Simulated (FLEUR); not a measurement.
## How the ratio c/a moves the moments of FeCo (Wairauite)

Aim: follow the moments and order energies of FeCo (Wairauite) as the ratio c/a changes.

Program: FLEUR MaX-R8.1. Level of theory: PBE; all-electron FLAPW, Dirac cores, scalar-relativistic bands. Results are calculated unless marked as measured.

Most raw output is cut from this account.

## Step 1: Set-up

Symmetry: Pm-3m, No. 221, cubic system. The conventional cell has a = 2.857 Å, b = 2.857 Å, c = 2.857 Å, α = 90.00°, β = 90.00°, γ = 90.00°. Nearest to Fe lie 8 Co at 2.47 Å. Nearest to Co lie 8 Fe at 2.47 Å. Farther neighbours are not listed.

## Step 2: Factor 1, start ferro ++

The scan starts at the cell as given.

Lengths along (0, 0, 1) take the factor and those normal to it its inverse root, so the volume stays. Atoms keep their fractional places. Spheres, Kmax and the mesh are the same at all points, the spheres being those of the tightest cell. inpgen writes inp.xml from crystal.txt; cutoffs, mixing, functional, smearing and local orbitals are then set in the file. The k list default-1 (kpts.xml, not shown) is a Γ-centred 10×10×10 mesh; where the ranks do not divide the number of points, some are split in two of half the weight.

inp.xml reads:

```
<?xml version="1.0" encoding="UTF-8" standalone="no"?>
<fleurInput fleurInputVersion="0.39">
   <comment>
      FeCo
   </comment>
   <calculationSetup>
      <cutoffs Kmax="3.6" Gmax="10.8" GmaxXC="10.8" numbands="0"/>
      <scfLoop itmax="110" minDistance="0.00002" maxIterBroyd="15" imix="Anderson" alpha="0.05" precondParam="0.0" spinf="2.0" sdNocoIR="T"/>
      <coreElectrons ctail="T" frcor="F" kcrel="0" coretail_lmax="0"/>
      <xcFunctional name="pbe" relativisticCorrections="F"/>
      <magnetism jspins="2"/>
      <soc l_soc="F" theta="0.0" phi="0.0" spav="F"/>
      <expertModes spex="0" secvar="F"/>
      <geometryOptimization l_f="F" forcealpha="1.0" forcemix="BFGS" epsdisp="0.00001" epsforce="0.00001"/>
      <ldaU l_linMix="F" mixParam="0.05" spinf="1.0"/>
   </calculationSetup>
   <cell>
      <bzIntegration valenceElectrons="33.0" mode="hist" fermiSmearingEnergy="0.00183747">
         <kPointListSelection listName="default-1"/>
         <xi:include xmlns:xi="http://www.w3.org/2001/XInclude" href="kpts.xml"> </xi:include>
      </bzIntegration>
      <xi:include xmlns:xi="http://www.w3.org/2001/XInclude" href="sym.xml"> </xi:include>
      <bulkLattice scale="1.0">
         <bravaisMatrix>
            <row-1>    5.3989475379821998     0.0000000000000000     0.0000000000000000</row-1>
            <row-2>    0.0000000000000000     5.3989475379821998     0.0000000000000000</row-2>
            <row-3>    0.0000000000000000     0.0000000000000000     5.3989475379821998</row-3>
         </bravaisMatrix>
      </bulkLattice>
   </cell>
   <atomSpecies>
      <species name="Iron (Fe) 2.801" element="Fe" atomicNumber="26">
         <mtSphere radius="2.28" gridPoints="753" logIncrement="0.016"/>
         <atomicCutoffs lmax="8" lnonsphr="6"/>
         <electronConfig flipSpins="F">
            <coreConfig>(1s1/2) (2s1/2) (2p1/2) (2p3/2)</coreConfig>
            <valenceConfig>(3s1/2) (3p1/2) (3p3/2) (4s1/2) (3d3/2) (3d5/2)</valenceConfig>
            <stateOccupation state="(3d3/2)" spinUp="1.4005" spinDown="0.9995"/>
            <stateOccupation state="(3d5/2)" spinUp="3.0" spinDown="0.6"/>
         </electronConfig>
         <energyParameters s="4" p="4" d="3" f="4"/>
         <lo type="SCLO" l="0" n="3" eDeriv="0"/>
         <lo type="SCLO" l="1" n="3" eDeriv="0"/>
      </species>
      <species name="Cobalt (Co2.000" element="Co" atomicNumber="27">
         <mtSphere radius="2.28" gridPoints="753" logIncrement="0.016"/>
         <atomicCutoffs lmax="8" lnonsphr="6"/>
         <electronConfig flipSpins="F">
            <coreConfig>(1s1/2) (2s1/2) (2p1/2) (2p3/2)</coreConfig>
            <valenceConfig>(3s1/2) (3p1/2) (3p3/2) (4s1/2) (3d3/2) (3d5/2)</valenceConfig>
            <stateOccupation state="(3d3/2)" spinUp="1.5" spinDown="1.3"/>
            <stateOccupation state="(3d5/2)" spinUp="3.0" spinDown="1.2"/>
         </electronConfig>
         <energyParameters s="4" p="4" d="3" f="4"/>
         <lo type="SCLO" l="0" n="3" eDeriv="0"/>
         <lo type="SCLO" l="1" n="3" eDeriv="0"/>
      </species>
   </atomSpecies>
   <atomGroups>
      <atomGroup species="Iron (Fe) 2.801">
         <relPos label="                   1">1.000/2.000 1.000/2.000 1.000/2.000</relPos>
         <force calculate="T" relaxXYZ="TTT"/>
      </atomGroup>
      <atomGroup species="Cobalt (Co2.000">
         <relPos label="                   2">.0000000000 .0000000000 .0000000000</relPos>
         <force calculate="T" relaxXYZ="TTT"/>
      </atomGroup>
   </atomGroups>
   <output dos="F" band="F" slice="F">
      <bandDOS minEnergy="-.5*Htr" maxEnergy="0.5*Htr" sigma="0.015" storeEVData="T"/>
      <plotting iplot="0" polar="F">
         <plot TwoD="T" vec1="  1.0  0.0  0.0" vec2="  0.0  1.0  0.0" vec3="  0.0  0.0  1.0" zero="  0.0  0.0  0.0" file="plot"/>
      </plotting>
      <moessbauerParams electricFieldGradient="F" isomerShift="F" coreHyperfine="F" valenceHyperfine="F"/>
   </output>
</fleurInput>
```

crystal.txt reads:

```
FeCo
&input film=F cartesian=F /
2.85700000000  0.00000000000  0.00000000000
0.00000000000  2.85700000000  0.00000000000
0.00000000000  0.00000000000  2.85700000000
1.8897261246
1.0 1.0 1.0

2
26 0.50000000000  0.50000000000  0.50000000000 : 2.801
27 0.00000000000  0.00000000000  0.00000000000 : 2.000

&kpt div1=10 div2=10 div3=10 gamma=T /
```

Launch:

```bash
> OMP_NUM_THREADS=1 inpgen -f crystal.txt > inpgen.log  # inp.xml is then edited as shown
> OMP_NUM_THREADS=1 mpirun -n 4 fleur_MPI > fleur.log
```

The job ended after 12 s (4 MPI ranks of Arm Neoverse V1, shared host; peak memory 0.19 GiB).

Numbers from this step:

```yaml
free_energy: -72553.2762 eV
program_s_band_gap_on_this_mesh_in_a_metal_only_a_level_spacing: 7.14e-4 eV
magnetization: 4.562 μB
final_state: ferromagnetic
largest_moment: 2.854 μB
```

After 25 cycles the largest moment stands at 2.85 μB.

## Step 3: Factor 1, start antiferro q=(0,1/2,1/2) +-+-

The k list default-1 (kpts.xml, not shown) is a Γ-centred 10×5×10 mesh.

Edit inp.xml of step 2 so:

```diff
@@ -17,3 +17,3 @@
    <cell>
-      <bzIntegration valenceElectrons="33.0" mode="hist" fermiSmearingEnergy="0.00183747">
+      <bzIntegration valenceElectrons="66.0" mode="hist" fermiSmearingEnergy="0.00183747">
          <kPointListSelection listName="default-1"/>
@@ -25,4 +25,4 @@
             <row-1>    5.3989475379821998     0.0000000000000000     0.0000000000000000</row-1>
-            <row-2>    0.0000000000000000     5.3989475379821998     0.0000000000000000</row-2>
-            <row-3>    0.0000000000000000     0.0000000000000000     5.3989475379821998</row-3>
+            <row-2>    0.0000000000000000    10.7978950759643997     0.0000000000000000</row-2>
+            <row-3>    0.0000000000000000     5.3989475379821998     5.3989475379821998</row-3>
          </bravaisMatrix>
@@ -39,2 +39,15 @@
             <stateOccupation state="(3d5/2)" spinUp="3.0" spinDown="0.6"/>
+         </electronConfig>
+         <energyParameters s="4" p="4" d="3" f="4"/>
+         <lo type="SCLO" l="0" n="3" eDeriv="0"/>
+         <lo type="SCLO" l="1" n="3" eDeriv="0"/>
+      </species>
+      <species name="Iron (Fe) -2.801" element="Fe" atomicNumber="26">
+         <mtSphere radius="2.28" gridPoints="753" logIncrement="0.016"/>
+         <atomicCutoffs lmax="8" lnonsphr="6"/>
+         <electronConfig flipSpins="F">
+            <coreConfig>(1s1/2) (2s1/2) (2p1/2) (2p3/2)</coreConfig>
+            <valenceConfig>(3s1/2) (3p1/2) (3p3/2) (4s1/2) (3d3/2) (3d5/2)</valenceConfig>
+            <stateOccupation state="(3d3/2)" spinUp="0.9995" spinDown="1.4005"/>
+            <stateOccupation state="(3d5/2)" spinUp="0.6" spinDown="3.0"/>
          </electronConfig>
@@ -57,2 +70,15 @@
       </species>
+      <species name="Cobalt (Co-2.000" element="Co" atomicNumber="27">
+         <mtSphere radius="2.28" gridPoints="753" logIncrement="0.016"/>
+         <atomicCutoffs lmax="8" lnonsphr="6"/>
+         <electronConfig flipSpins="F">
+            <coreConfig>(1s1/2) (2s1/2) (2p1/2) (2p3/2)</coreConfig>
+            <valenceConfig>(3s1/2) (3p1/2) (3p3/2) (4s1/2) (3d3/2) (3d5/2)</valenceConfig>
+            <stateOccupation state="(3d3/2)" spinUp="1.3" spinDown="1.5"/>
+            <stateOccupation state="(3d5/2)" spinUp="1.2" spinDown="3.0"/>
+         </electronConfig>
+         <energyParameters s="4" p="4" d="3" f="4"/>
+         <lo type="SCLO" l="0" n="3" eDeriv="0"/>
+         <lo type="SCLO" l="1" n="3" eDeriv="0"/>
+      </species>
    </atomSpecies>
@@ -60,3 +86,7 @@
       <atomGroup species="Iron (Fe) 2.801">
-         <relPos label="                   1">1.000/2.000 1.000/2.000 1.000/2.000</relPos>
+         <relPos label="                   1">1.000/2.000 .0000000000 1.000/2.000</relPos>
+         <force calculate="T" relaxXYZ="TTT"/>
+      </atomGroup>
+      <atomGroup species="Iron (Fe) -2.801">
+         <relPos label="                   2">1.000/2.000 1.000/2.000 1.000/2.000</relPos>
          <force calculate="T" relaxXYZ="TTT"/>
@@ -64,3 +94,7 @@
       <atomGroup species="Cobalt (Co2.000">
-         <relPos label="                   2">.0000000000 .0000000000 .0000000000</relPos>
+         <relPos label="                   3">.0000000000 .0000000000 .0000000000</relPos>
+         <force calculate="T" relaxXYZ="TTT"/>
+      </atomGroup>
+      <atomGroup species="Cobalt (Co-2.000">
+         <relPos label="                   4">.0000000000 1.000/2.000 .0000000000</relPos>
          <force calculate="T" relaxXYZ="TTT"/>
```

crystal.txt reads:

```
FeCo
&input film=F cartesian=F /
2.85700000000  0.00000000000  0.00000000000
0.00000000000  5.71400000000  0.00000000000
0.00000000000  2.85700000000  2.85700000000
1.8897261246
1.0 1.0 1.0

4
26 0.50000000000  0.00000000000  0.50000000000 : 2.801
26 0.50000000000  0.50000000000  0.50000000000 : -2.801
27 0.00000000000  0.00000000000  0.00000000000 : 2.000
27 0.00000000000  0.50000000000  0.00000000000 : -2.000

&kpt div1=10 div2=5 div3=10 gamma=T /
```

Run time: 2.8 min. Hardware: 4 MPI ranks; peak memory 0.37 GiB; 11 min of CPU time.

Spin moment in the muffin-tin sphere by atom:

```csv
atom,spin moment in the muffin-tin sphere (μB)
Fe1,2.76
Fe2,-2.76
Co3,0.76
Co4,-0.76
```

Read from the output:

- free energy: -145105.3889 eV
- program's band gap on this mesh (in a metal only a level spacing): 1.19e-7 eV
- magnetization: 0 μB
- final state: antiferromagnetic

After 42 cycles the largest moment stands at 2.76 μB.

## Step 4: Factor 1.1, start ferro ++

The farthest finished point is shown in full.

The k list default-1 (kpts.xml, not shown) is a Γ-centred 10×10×10 mesh.

inp.xml reads:

```
<?xml version="1.0" encoding="UTF-8" standalone="no"?>
<fleurInput fleurInputVersion="0.39">
   <comment>
      FeCo
   </comment>
   <calculationSetup>
      <cutoffs Kmax="3.6" Gmax="10.8" GmaxXC="10.8" numbands="0"/>
      <scfLoop itmax="110" minDistance="0.00002" maxIterBroyd="15" imix="Anderson" alpha="0.05" precondParam="0.0" spinf="2.0" sdNocoIR="T"/>
      <coreElectrons ctail="T" frcor="F" kcrel="0" coretail_lmax="0"/>
      <xcFunctional name="pbe" relativisticCorrections="F"/>
      <magnetism jspins="2"/>
      <soc l_soc="F" theta="0.0" phi="0.0" spav="F"/>
      <expertModes spex="0" secvar="F"/>
      <geometryOptimization l_f="F" forcealpha="1.0" forcemix="BFGS" epsdisp="0.00001" epsforce="0.00001"/>
      <ldaU l_linMix="F" mixParam="0.05" spinf="1.0"/>
   </calculationSetup>
   <cell>
      <bzIntegration valenceElectrons="33.0" mode="hist" fermiSmearingEnergy="0.00183747">
         <kPointListSelection listName="default-1"/>
         <xi:include xmlns:xi="http://www.w3.org/2001/XInclude" href="kpts.xml"> </xi:include>
      </bzIntegration>
      <xi:include xmlns:xi="http://www.w3.org/2001/XInclude" href="sym.xml"> </xi:include>
      <bulkLattice scale="1.0">
         <bravaisMatrix>
            <row-1>    5.1476944988135145     0.0000000000000000     0.0000000000000000</row-1>
            <row-2>    0.0000000000000000     5.1476944988135145     0.0000000000000000</row-2>
            <row-3>    0.0000000000000000     0.0000000000000000     5.9388422917804196</row-3>
         </bravaisMatrix>
      </bulkLattice>
   </cell>
   <atomSpecies>
      <species name="Iron (Fe) 2.801" element="Fe" atomicNumber="26">
         <mtSphere radius="2.28" gridPoints="753" logIncrement="0.016"/>
         <atomicCutoffs lmax="8" lnonsphr="6"/>
         <electronConfig flipSpins="F">
            <coreConfig>(1s1/2) (2s1/2) (2p1/2) (2p3/2)</coreConfig>
            <valenceConfig>(3s1/2) (3p1/2) (3p3/2) (4s1/2) (3d3/2) (3d5/2)</valenceConfig>
            <stateOccupation state="(3d3/2)" spinUp="1.4005" spinDown="0.9995"/>
            <stateOccupation state="(3d5/2)" spinUp="3.0" spinDown="0.6"/>
         </electronConfig>
         <energyParameters s="4" p="4" d="3" f="4"/>
         <lo type="SCLO" l="0" n="3" eDeriv="0"/>
         <lo type="SCLO" l="1" n="3" eDeriv="0"/>
      </species>
      <species name="Cobalt (Co2.000" element="Co" atomicNumber="27">
         <mtSphere radius="2.28" gridPoints="753" logIncrement="0.016"/>
         <atomicCutoffs lmax="8" lnonsphr="6"/>
         <electronConfig flipSpins="F">
            <coreConfig>(1s1/2) (2s1/2) (2p1/2) (2p3/2)</coreConfig>
            <valenceConfig>(3s1/2) (3p1/2) (3p3/2) (4s1/2) (3d3/2) (3d5/2)</valenceConfig>
            <stateOccupation state="(3d3/2)" spinUp="1.5" spinDown="1.3"/>
            <stateOccupation state="(3d5/2)" spinUp="3.0" spinDown="1.2"/>
         </electronConfig>
         <energyParameters s="4" p="4" d="3" f="4"/>
         <lo type="SCLO" l="0" n="3" eDeriv="0"/>
         <lo type="SCLO" l="1" n="3" eDeriv="0"/>
      </species>
   </atomSpecies>
   <atomGroups>
      <atomGroup species="Iron (Fe) 2.801">
         <relPos label="                   1">1.000/2.000 1.000/2.000 1.000/2.000</relPos>
         <force calculate="T" relaxXYZ="TTT"/>
      </atomGroup>
      <atomGroup species="Cobalt (Co2.000">
         <relPos label="                   2">.0000000000 .0000000000 .0000000000</relPos>
         <force calculate="T" relaxXYZ="TTT"/>
      </atomGroup>
   </atomGroups>
   <output dos="F" band="F" slice="F">
      <bandDOS minEnergy="-.5*Htr" maxEnergy="0.5*Htr" sigma="0.015" storeEVData="T"/>
      <plotting iplot="0" polar="F">
         <plot TwoD="T" vec1="  1.0  0.0  0.0" vec2="  0.0  1.0  0.0" vec3="  0.0  0.0  1.0" zero="  0.0  0.0  0.0" file="plot"/>
      </plotting>
      <moessbauerParams electricFieldGradient="F" isomerShift="F" coreHyperfine="F" valenceHyperfine="F"/>
   </output>
</fleurInput>
```

crystal.txt reads:

```
FeCo
&input film=F cartesian=F /
2.72404261750  0.00000000000  0.00000000000
0.00000000000  2.72404261750  0.00000000000
0.00000000000  0.00000000000  3.14270000000
1.8897261246
1.0 1.0 1.0

2
26 0.50000000000  0.50000000000  0.50000000000 : 2.801
27 0.00000000000  0.00000000000  0.00000000000 : 2.000

&kpt div1=10 div2=10 div3=10 gamma=T /
```

Elapsed: 19 s, on 4 MPI ranks; peak memory 0.21 GiB; 75 s of CPU time.

Spin moment in the muffin-tin sphere by atom:

```csv
atom,spin moment in the muffin-tin sphere (μB)
Fe1,2.76
Co2,1.75
```

Read from the output:

- free energy: -72553.1898 eV
- program's band gap on this mesh (in a metal only a level spacing): 0.006021 eV
- magnetization: 4.393 μB
- final state: ferromagnetic

After 23 cycles the largest moment stands at 2.76 μB.

(Continued in part 2 of 2.)

[Logs and program files are shortened in this print: banners, set-up blocks, solver, clock and traceback lines can be left out without a mark of their own.]

[Logs are printed without paths, hosts, clocks, repeated set-up lines and the standing remarks that a program may print on its own settings, such as how far it seeks lower states.]

[Hosts, paths, dates, database ids (printed as entryN), source tags and the programs' standing remarks are cut or masked in the printed files.]

[Where a cell is said to come from a database of computed structures, the database is the Materials Project.]
